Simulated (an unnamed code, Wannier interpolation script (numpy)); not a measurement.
# SnP: cost and accuracy of the Hall conductivities

Aim: repeat the whole chain for SnP with tighter settings, and see what each step buys.

Main program and level: unnamed code; PBEsol, plane waves, spinors with spin–orbit coupling; Wannier interpolation.

## (1) The structure

Symmetry: Fm-3m, No. 225, cubic system. Conventional cell: a = 5.559 Å, b = 5.559 Å, c = 5.559 Å, α = 90.00°, β = 90.00°, γ = 90.00°. Nearest to Sn lie 6 P at 2.78 Å. Nearest to P lie 6 Sn at 2.78 Å. Farther neighbours are not listed.

As a file:

```cif
data_structure
_symmetry_space_group_name_H-M 'P 1'
_symmetry_Int_Tables_number 1
_cell_length_a 3.9306
_cell_length_b 3.9306
_cell_length_c 3.9306
_cell_angle_alpha 60.000
_cell_angle_beta 60.000
_cell_angle_gamma 60.000
_cell_volume 42.94
loop_
_atom_site_label
_atom_site_type_symbol
_atom_site_fract_x
_atom_site_fract_y
_atom_site_fract_z
_atom_site_occupancy
Sn1 Sn 0.50000 0.50000 0.50000 1
P2 P 0.00000 0.00000 0.00000 1
```

The cell is taken from the Materials Project. The cell comes from a database of computed structures and need not be a phase that has been made.

## (2) Self-consistent run, the unnamed code

A spin Hall current needs spin–orbit coupling here, so the states are spinors from the start. The run fixes the density and the energy scale for the windows of the Wannier step. A path through the zone is solved too, as a test for the model.

Input file input.yaml:

```yaml
crystal:
  lattice:
    - [0.0, 2.7793363473, 2.7793363473]
    - [2.7793363473, 0.0, 2.7793363473]
    - [2.7793363473, 2.7793363473, 0.0]
  atoms:
    - { symbol: Sn, position: [0.5, 0.5, 0.5] }
    - { symbol: P, position: [0.0, 0.0, 0.0] }
kpoints:
  mp_grid: { grid: [5, 5, 5] }
  band_path:
    path:
      - [0.0, 0.0, 0.0]
      - [0.5, 0.0, 0.5]
      - [0.625, 0.25, 0.625]
      - [0.375, 0.375, 0.75]
      - [0.0, 0.0, 0.0]
      - [0.5, 0.5, 0.5]
    npoints: 15
scf:
  occupations: { method: fermi_dirac, width: 0.05 }
  n_extra_bands: 9
  max_iter: 120
hamiltonian:
  xc: pbesol
magnetization:
  noncollinear: true
  spin_orbit: true
output:
  write_bands: true
  eigenvalues: true
checkpoint:
  write: ck
```

Run with:

```console
> dft run input.yaml --threads 4 --pin off --max-ram 9216MiB --backend cpu --events-out ev --progress --plain --runs-dir out
```

Numbers of over 12 decimals in the logs are rounded to 6 here.

The log of the run:

```text
scf.n_extra_bands = 9 over 19 filled bands (N_el = 19.0): the run solves 28 bands
Engine: dft, x86_64-unknown-linux-gnu
Pseudopotentials: kind: paw_fr
Pseudopotential: Sn, paw_fr, valence charge 14, recommended cutoff 420 eV (normal), Sn.paw#standard-fr
Pseudopotential: P, paw_fr, valence charge 5, recommended cutoff 420 eV (normal), P.paw#standard-fr
Functional definition: PBEsol
[...]
k-point 0: bands = [... 15 lower, 8.7165, 8.9422, 8.9422, 8.9422, 8.9422, 15.6007, 15.6007, 15.8509, ... 5 higher]
  k-point 1: bands = [... 15 lower, 8.8620, 8.9888, 8.9888, 10.8681, 10.8681, 13.5383, 13.5383, 13.9401, ... 5 higher]
  k-point 2: bands = [... 15 lower, 9.1803, 9.2320, 9.2320, 11.1437, 11.1437, 11.6811, 11.6811, 11.9951, ... 5 higher]
  k-point 9: bands = [... 15 lower, 5.6156, 5.8844, 5.8844, 10.3584, 10.3584, 12.8708, 12.8708, 14.9371, ... 5 higher]
[key lines of the parts left out:]
SCF converged after 7 iterations
Magnetization: |M| = 0.0000 μB,  M = (+0.0000, +0.0000, +0.0000) μB
Free energy (F): -6692.013871 eV
Fermi energy:    9.854746 eV
```

The job ended after 7.7 s (4 threads of AMD EPYC 9R14 (Zen 4), shared host; peak memory 0.55 GiB; 8.2 s of CPU time).

Read from the output:

- Fermi energy: 9.855 eV

The run, held to time reversal, converged; its Fermi energy lies at 9.85 eV on this program's zero.

## (3) Wannier functions

Hall sums need up to millions of k-points, far too many to solve directly. Wannier functions carry the Hamiltonian from a coarse mesh to any point. States in the frozen window are kept exactly on the mesh, and the wide outer window gives the s and p orbitals states to project on.

Trial orbitals: Sn 5s, Sn 5p, P 3s and P 3p (16 spinor functions). The windows are counted from the Fermi energy of the run before: outer to 13.3 eV above it, frozen to 2.0 eV.

input.yaml, the sections that differ from step 2:

```yaml
kpoints:
  mp_grid: { grid: [5, 5, 5] }
checkpoint:
  read: ck
output:
  wannier:
    kmesh: [4, 4, 4]
    projections:
      - { species: Sn, l: s, shell: 5 }
      - { species: Sn, l: p, shell: 5 }
      - { species: P, l: s, shell: 3 }
      - { species: P, l: p, shell: 3 }
    seedname: w
    disentanglement: { window: [-3.17, 23.12], frozen_window: [-3.17, 11.85] }
# crystal, scf, hamiltonian, magnetization: as in step 2
```

The log of the run:

```text
[...]
Crystal: 2 atoms, lattice volume = 42.939 Å³
Basis set: ecut = 420 eV, 869 PW (Γ)
Bands: 28, of which v1, the nominal top of the filled ones, is band 19 counted from 1 (18 counted from 0)
Symmetry: 48 space group operations + 48 with time reversal
[...]
k-points: 10 of 125
Projection manifold: j_resolved (fully-relativistic pseudo-atomic orbitals)
[...]
k-point 0: bands = [... 15 lower, 8.7164, 8.9422, 8.9422, 8.9422, 8.9422, 15.6007, 15.6007, 15.8509, ... 5 higher]
  k-point 1: bands = [... 15 lower, 8.8619, 8.9887, 8.9887, 10.8681, 10.8681, 13.5383, 13.5383, 13.9401, ... 5 higher]
  k-point 2: bands = [... 15 lower, 9.1802, 9.2320, 9.2320, 11.1437, 11.1437, 11.6811, 11.6811, 11.9951, ... 5 higher]
  k-point 9: bands = [... 15 lower, 5.6156, 5.8844, 5.8844, 10.3584, 10.3584, 12.8708, 12.8708, 14.9371, ... 5 higher]
[key lines of the parts left out:]
SCF converged after 3 iterations
Magnetization: |M| = 0.0000 μB,  M = (+0.0000, +0.0000, +0.0000) μB
Free energy (F): -6692.013871 eV
Fermi energy:    9.854749 eV
```

Run time: 2.3 s. Hardware: 4 threads; peak memory 0.55 GiB; 6.8 s of CPU time.

The run wrote the overlaps, projections and energies for the next step.

## (4) Interpolation on dense meshes

Now the model is summed over the zone. Several meshes show the convergence; the finer ones use the symmetry of the state to skip equivalent points.

A script picks the subspace from the projections, lowers the spread by a short descent, and takes spin and orbital operators from the orthonormalised projections. Pairs of states closer than 0.02 eV are damped in the spin and orbital sums (the key broadening serves the optics alone). Meshes are rounded to multiples of the Wannier mesh, and the results are averaged over the point group, which imposes its zeros and equalities. The tops of the windows are set anew from the energies on the Wannier mesh. 

Input file berry.in:

```
seed = w
model = projections
fermi_energy = 9.85475
temperature = 300
threads = 4
electrons = 9
meshes = 32 32 32  64 64 64  96 96 96
reduce_mesh = true
outer_window = -3.17 22.20
frozen_window = -3.17 11.85
subspace_iterations = 15
spread_steps = 150
start = atomic
broadening = 0.1
bands_file = bands.tsv
path = 0 0 0  0.5 0 0.5  0.625 0.25 0.625  0.375 0.375 0.75  0 0 0  0.5 0.5 0.5
check_window = 1.5
```

Run with:

```console
> python berry.py berry.in
```

The log of the run:

```text
Wannier interpolation of Berry-phase quantities

 bands 40, functions 16, k-points 64 (4 4 4), neighbours 8
 states in the outer window: 20 to 28; frozen: 10 to 14
 subspace: Omega_I = 22.4743 A^2 after 15 iterations; least singular value of the projections 4.53e-01; spread descent 15 steps; share on the trial orbitals 0.9952
 total spread 32.4637 A^2
   n      centre (A)                     spread (A^2)
   1    2.7793    2.7793    2.7793     1.5464
   2    2.7793    2.7793    2.7793     1.5464
   3    2.7793    2.7793    2.7793     2.7216
   4    2.7793    2.7793    2.7793     2.7216
   5    2.7793    2.7793    2.7793     2.7216
   6    2.7793    2.7793    2.7793     2.7216
[...]
sums are averaged over 96 operations of the point group (48 with time reversal)
 Fermi level of the model for 9 electrons at 300 K: 10.1626 eV (+308 meV from the typed one)

 bands on the path within 1.5 eV of the Fermi level: miss against the run's own, r.m.s. 24.5 meV, largest 101 meV (404 levels)
 model ready after 1 s

 anomalous Hall conductivity at the Fermi level (S/cm)
   mesh            T = 0: yz          zx          xy    |  T: yz          zx          xy       seconds   points summed
   32   32   32          0.0         0.0         0.0  |         0.0         0.0         0.0       2.8     32768
   64   64   64          0.0         0.0         0.0  |         0.0         0.0         0.0       0.9      9280
   96   96   96          0.0         0.0         0.0  |         0.0         0.0         0.0       2.4     26432
 mesh 32 32 32: spin Hall z:xy x:yz y:zx      99.7      99.7      99.7; orbital    -922.3    -922.3    -922.3; Nernst   0.000   0.000   0.000
 mesh 64 64 64: spin Hall z:xy x:yz y:zx      99.7      99.7      99.7; orbital    -922.2    -922.2    -922.2; Nernst   0.000   0.000   0.000
 mesh 96 96 96: spin Hall z:xy x:yz y:zx      99.7      99.7      99.7; orbital    -922.1    -922.1    -922.1; Nernst   0.000   0.000   0.000
 largest part removed by the averaging on the shifted mesh 32 32 32 (noise of model and mesh): ahc 0, shc 0, ohc 2

 at the Fermi level, T = 300 K: states below 9.001, density of states 0.645 /eV a cell
[...]
plasma energies xx yy zz (eV):    8.620    8.620    8.620
[...]
spin Hall conductivity ((hbar/e) S/cm); rows current, columns field
   x         0.0        0.0        0.0
             0.0        0.0       99.7
             0.0      -99.7        0.0
   y         0.0        0.0      -99.7
             0.0        0.0        0.0
            99.7        0.0        0.0
   z         0.0       99.7        0.0
           -99.7        0.0        0.0
             0.0        0.0        0.0
 orbital (atom-centred) Hall conductivity ((hbar/e) S/cm); rows current, columns field
   x         0.0        0.0        0.0
             0.0        0.0     -922.1
             0.0      922.1        0.0
   y         0.0        0.0      922.1
             0.0        0.0        0.0
          -922.1        0.0        0.0
   z         0.0     -922.1        0.0
           922.1        0.0        0.0
             0.0        0.0        0.0
[...]
done after 7 s
```

Wall time 7.8 s (4 threads); peak memory 0.13 GiB.

The model's Fermi energy had to move by over 0.25 eV to hold the electrons, so its sums are not taken as properties.

Read from the output:

```
least singular value of the projections            : 0.4527
miss along the path near the Fermi energy, r.m.s.  : 0.02455 eV
miss along the path near the Fermi energy, largest : 0.1009 eV
```

## (5) The state with spin–orbit coupling, the unnamed code

The chain is run anew with the self-consistent mesh and the top of the frozen window raised together, so their effects aren't told apart.

input.yaml, the sections that differ from step 3:

```yaml
kpoints:
  mp_grid: { grid: [7, 7, 7] }
  band_path:
    path:
      - [0.0, 0.0, 0.0]
      - [0.5, 0.0, 0.5]
      - [0.625, 0.25, 0.625]
      - [0.375, 0.375, 0.75]
      - [0.0, 0.0, 0.0]
      - [0.5, 0.5, 0.5]
    npoints: 15
output:
  write_bands: true
  eigenvalues: true
checkpoint:
  write: ck
# crystal, scf, hamiltonian, magnetization: as in step 3
```

Run with:

```console
> dft run input.yaml --threads 4 --pin off --max-ram 9216MiB --backend cpu --events-out ev --progress --plain --runs-dir out
```

The log of the run:

```text
[...]
Crystal: 2 atoms, lattice volume = 42.939 Å³
Basis set: ecut = 420 eV, 869 PW (Γ)
Bands: 28, of which v1, the nominal top of the filled ones, is band 19 counted from 1 (18 counted from 0)
Symmetry: 48 space group operations + 48 with time reversal
[...]
k-points: 20 of 343
Projection manifold: j_resolved (fully-relativistic pseudo-atomic orbitals)
[...]
k-point 0: bands = [... 15 lower, 8.7178, 8.9433, 8.9433, 8.9433, 8.9433, 15.6051, 15.6051, 15.8514, ... 5 higher]
  k-point 1: bands = [... 15 lower, 8.8221, 8.9616, 8.9616, 10.4396, 10.4396, 14.2280, 14.2280, 14.6658, ... 5 higher]
  k-point 2: bands = [... 15 lower, 8.9697, 9.0702, 9.0702, 11.1673, 11.1673, 12.5911, 12.5911, 12.9479, ... 5 higher]
  k-point 19: bands = [... 15 lower, 4.8869, 5.9858, 5.9858, 10.3276, 10.3276, 13.0112, 13.0112, 15.3889, ... 5 higher]
[key lines of the parts left out:]
SCF converged after 7 iterations
Magnetization: |M| = 0.0000 μB,  M = (+0.0000, +0.0000, +0.0000) μB
Free energy (F): -6692.001538 eV
Fermi energy:    10.224880 eV
```

It took 2.2 s on 4 threads; peak memory 0.59 GiB; 7.7 s of CPU time.

This step gave:

```
Fermi energy : 10.22 eV
```

The run, held to time reversal, converged; its Fermi energy lies at 10.22 eV on this program's zero.

Against the run before, the free energy moves by 6.2 meV an atom.

## (6) Wannier functions

The Wannier step is made anew for this run.

Trial orbitals: Sn 5s, Sn 5p, P 3s and P 3p (16 spinor functions). The windows are counted from the Fermi energy of the run before: outer to 12.9 eV above it, frozen to 2.3 eV.

input.yaml, the sections that differ from step 5:

```yaml
kpoints:
  mp_grid: { grid: [7, 7, 7] }
checkpoint:
  read: ck
output:
  wannier:
    kmesh: [4, 4, 4]
    projections:
      - { species: Sn, l: s, shell: 5 }
      - { species: Sn, l: p, shell: 5 }
      - { species: P, l: s, shell: 3 }
      - { species: P, l: p, shell: 3 }
    seedname: w
    disentanglement: { window: [-3.17, 23.12], frozen_window: [-3.17, 12.55] }
# crystal, scf, hamiltonian, magnetization: as in step 5
```

The log of the run:

```text
[...]
Crystal: 2 atoms, lattice volume = 42.939 Å³
Basis set: ecut = 420 eV, 869 PW (Γ)
Bands: 28, of which v1, the nominal top of the filled ones, is band 19 counted from 1 (18 counted from 0)
Symmetry: 48 space group operations + 48 with time reversal
[...]
k-points: 20 of 343
Projection manifold: j_resolved (fully-relativistic pseudo-atomic orbitals)
[...]
k-point 0: bands = [... 15 lower, 8.7178, 8.9433, 8.9433, 8.9433, 8.9433, 15.6051, 15.6051, 15.8514, ... 5 higher]
  k-point 1: bands = [... 15 lower, 8.8221, 8.9616, 8.9616, 10.4396, 10.4396, 14.2280, 14.2280, 14.6658, ... 5 higher]
  k-point 2: bands = [... 15 lower, 8.9696, 9.0702, 9.0702, 11.1673, 11.1673, 12.5911, 12.5911, 12.9479, ... 5 higher]
  k-point 19: bands = [... 15 lower, 4.8869, 5.9858, 5.9858, 10.3276, 10.3276, 13.0112, 13.0112, 15.3889, ... 5 higher]
[key lines of the parts left out:]
SCF converged after 3 iterations
Magnetization: |M| = 0.0000 μB,  M = (+0.0000, +0.0000, +0.0000) μB
Free energy (F): -6692.001538 eV
Fermi energy:    10.224883 eV
```

Wall time 3.5 s (4 threads); peak memory 0.59 GiB.

The run wrote the overlaps, projections and energies for the next step.

## (7) Interpolation on dense meshes

The script again builds its own model from the overlaps and sums it.

Input file berry.in:

```
seed = w
model = projections
fermi_energy = 10.22488
temperature = 300
threads = 4
electrons = 9
meshes = 32 32 32  64 64 64  96 96 96
reduce_mesh = true
outer_window = -3.17 22.20
frozen_window = -3.17 12.80
subspace_iterations = 15
spread_steps = 150
start = atomic
broadening = 0.05
bands_file = bands.tsv
path = 0 0 0  0.5 0 0.5  0.625 0.25 0.625  0.375 0.375 0.75  0 0 0  0.5 0.5 0.5
check_window = 1.5
```

Run with:

```console
> python berry.py berry.in
```

The log of the run:

```text
Wannier interpolation of Berry-phase quantities

 bands 40, functions 16, k-points 64 (4 4 4), neighbours 8
 states in the outer window: 20 to 28; frozen: 10 to 14
 subspace: Omega_I = 23.2584 A^2 after 15 iterations; least singular value of the projections 1.88e-12; spread descent 116 steps; share on the trial orbitals 0.9891
 total spread 34.7651 A^2
   n      centre (A)                     spread (A^2)
   1    2.7790    2.7777    2.7794     1.5364
   2    2.7796    2.7807    2.7793     1.5364
   3    2.7795    2.7795    2.7793     2.7659
   4    2.7791    2.7792    2.7793     2.7662
   5    2.7797    2.7792    2.7794     2.7659
   6    2.7791    2.7795    2.7793     2.7656
[...]
sums are averaged over 96 operations of the point group (48 with time reversal)
 Fermi level of the model for 9 electrons at 300 K: 10.0867 eV (-138 meV from the typed one)

 bands on the path within 1.5 eV of the Fermi level: miss against the run's own, r.m.s. 70.1 meV, largest 204 meV (418 levels)
 model ready after 2 s

 anomalous Hall conductivity at the Fermi level (S/cm)
   mesh            T = 0: yz          zx          xy    |  T: yz          zx          xy       seconds   points summed
   32   32   32          0.0         0.0         0.0  |         0.0         0.0         0.0       2.8     32768
   64   64   64          0.0         0.0         0.0  |         0.0         0.0         0.0       0.9      9280
   96   96   96          0.0         0.0         0.0  |         0.0         0.0         0.0       2.3     26432
 mesh 32 32 32: spin Hall z:xy x:yz y:zx      89.7      89.7      89.7; orbital    -948.1    -948.1    -948.1; Nernst   0.000   0.000   0.000
 mesh 64 64 64: spin Hall z:xy x:yz y:zx      89.5      89.5      89.5; orbital    -949.8    -949.8    -949.8; Nernst   0.000   0.000   0.000
 mesh 96 96 96: spin Hall z:xy x:yz y:zx      89.4      89.4      89.4; orbital    -949.9    -949.9    -949.9; Nernst   0.000   0.000   0.000
 largest part removed by the averaging on the shifted mesh 32 32 32 (noise of model and mesh): ahc 0, shc 1, ohc 3

 at the Fermi level, T = 300 K: states below 8.998, density of states 0.650 /eV a cell
[...]
plasma energies xx yy zz (eV):    8.811    8.811    8.811
[...]
spin Hall conductivity ((hbar/e) S/cm); rows current, columns field
   x         0.0        0.0        0.0
             0.0        0.0       89.4
             0.0      -89.4        0.0
   y         0.0        0.0      -89.4
             0.0        0.0        0.0
            89.4        0.0        0.0
   z         0.0       89.4        0.0
           -89.4        0.0        0.0
             0.0        0.0        0.0
 orbital (atom-centred) Hall conductivity ((hbar/e) S/cm); rows current, columns field
   x         0.0        0.0        0.0
             0.0        0.0     -949.9
             0.0      949.9        0.0
   y         0.0        0.0      949.9
             0.0        0.0        0.0
          -949.9        0.0        0.0
   z         0.0     -949.9        0.0
           949.9        0.0        0.0
             0.0        0.0        0.0
[...]
done after 8 s
```

Run time: 8.7 s. Hardware: 4 threads; peak memory 0.13 GiB; 28 s of CPU time.

The model misses the run's bands near the Fermi energy by more than 50 meV r.m.s. or 400 meV, so its sums are not taken as properties.

This step gave:

| Item | Value |
| --- | --- |
| least singular value of the projections | 1.88e-12 |
| miss along the path near the Fermi energy, r.m.s. | 0.0701 eV |
| miss along the path near the Fermi energy, largest | 0.2044 eV |

## (8) The state with spin–orbit coupling, the unnamed code

The chain is run anew with the self-consistent mesh, the Wannier mesh and the top of the frozen window raised together, so their effects aren't told apart.

input.yaml, the sections that differ from step 6:

```yaml
kpoints:
  mp_grid: { grid: [8, 8, 8] }
  band_path:
    path:
      - [0.0, 0.0, 0.0]
      - [0.5, 0.0, 0.5]
      - [0.625, 0.25, 0.625]
      - [0.375, 0.375, 0.75]
      - [0.0, 0.0, 0.0]
      - [0.5, 0.5, 0.5]
    npoints: 15
output:
  write_bands: true
  eigenvalues: true
checkpoint:
  write: ck
# crystal, scf, hamiltonian, magnetization: as in step 6
```

Run with:

```console
> dft run input.yaml --threads 4 --pin off --max-ram 9216MiB --backend cpu --events-out ev --progress --plain --runs-dir out
```

The log of the run:

```text
[...]
Crystal: 2 atoms, lattice volume = 42.939 Å³
Basis set: ecut = 420 eV, 869 PW (Γ)
Bands: 28, of which v1, the nominal top of the filled ones, is band 19 counted from 1 (18 counted from 0)
Symmetry: 48 space group operations + 48 with time reversal
[...]
k-points: 29 of 512
Projection manifold: j_resolved (fully-relativistic pseudo-atomic orbitals)
[...]
k-point 0: bands = [... 15 lower, 8.7263, 8.9524, 8.9524, 8.9524, 8.9524, 15.6047, 15.6047, 15.8537, ... 5 higher]
  k-point 1: bands = [... 15 lower, 8.8219, 8.9653, 8.9653, 10.2735, 10.2735, 14.4429, 14.4429, 14.8578, ... 5 higher]
  k-point 2: bands = [... 15 lower, 8.9269, 9.0398, 9.0398, 11.0949, 11.0949, 12.9690, 12.9690, 13.3392, ... 5 higher]
  k-point 28: bands = [... 15 lower, 5.0025, 5.1283, 5.1283, 10.9654, 10.9654, 12.5628, 12.5628, 15.7665, ... 5 higher]
[key lines of the parts left out:]
SCF converged after 7 iterations
Magnetization: |M| = 0.0000 μB,  M = (+0.0000, +0.0000, +0.0000) μB
Free energy (F): -6692.010246 eV
Fermi energy:    10.132284 eV
```

It took 2.6 s on 4 threads; peak memory 0.61 GiB.

Read from the output:

| Item | Value |
| --- | --- |
| Fermi energy | 10.13 eV |

The run, held to time reversal, converged; its Fermi energy lies at 10.13 eV on this program's zero.

Against the run before, the free energy moves by -4.4 meV an atom.

(Continued in part 2 of 2.)

[Logs and program files are shortened in this print: banners, set-up blocks, solver, clock and traceback lines can be left out without a mark of their own.]

[Logs are printed without paths, hosts, clocks, repeated set-up lines and the standing remarks that a program may print on its own settings, such as how far it seeks lower states.]

[Hosts, paths, dates, database ids (printed as entryN), source tags and the programs' standing remarks are cut or masked in the printed files.]

[Where a cell is said to come from a database of computed structures, the database is the Materials Project.]

[Lattice constants of own cells that a recipe calls measured were typed without a cited source.]
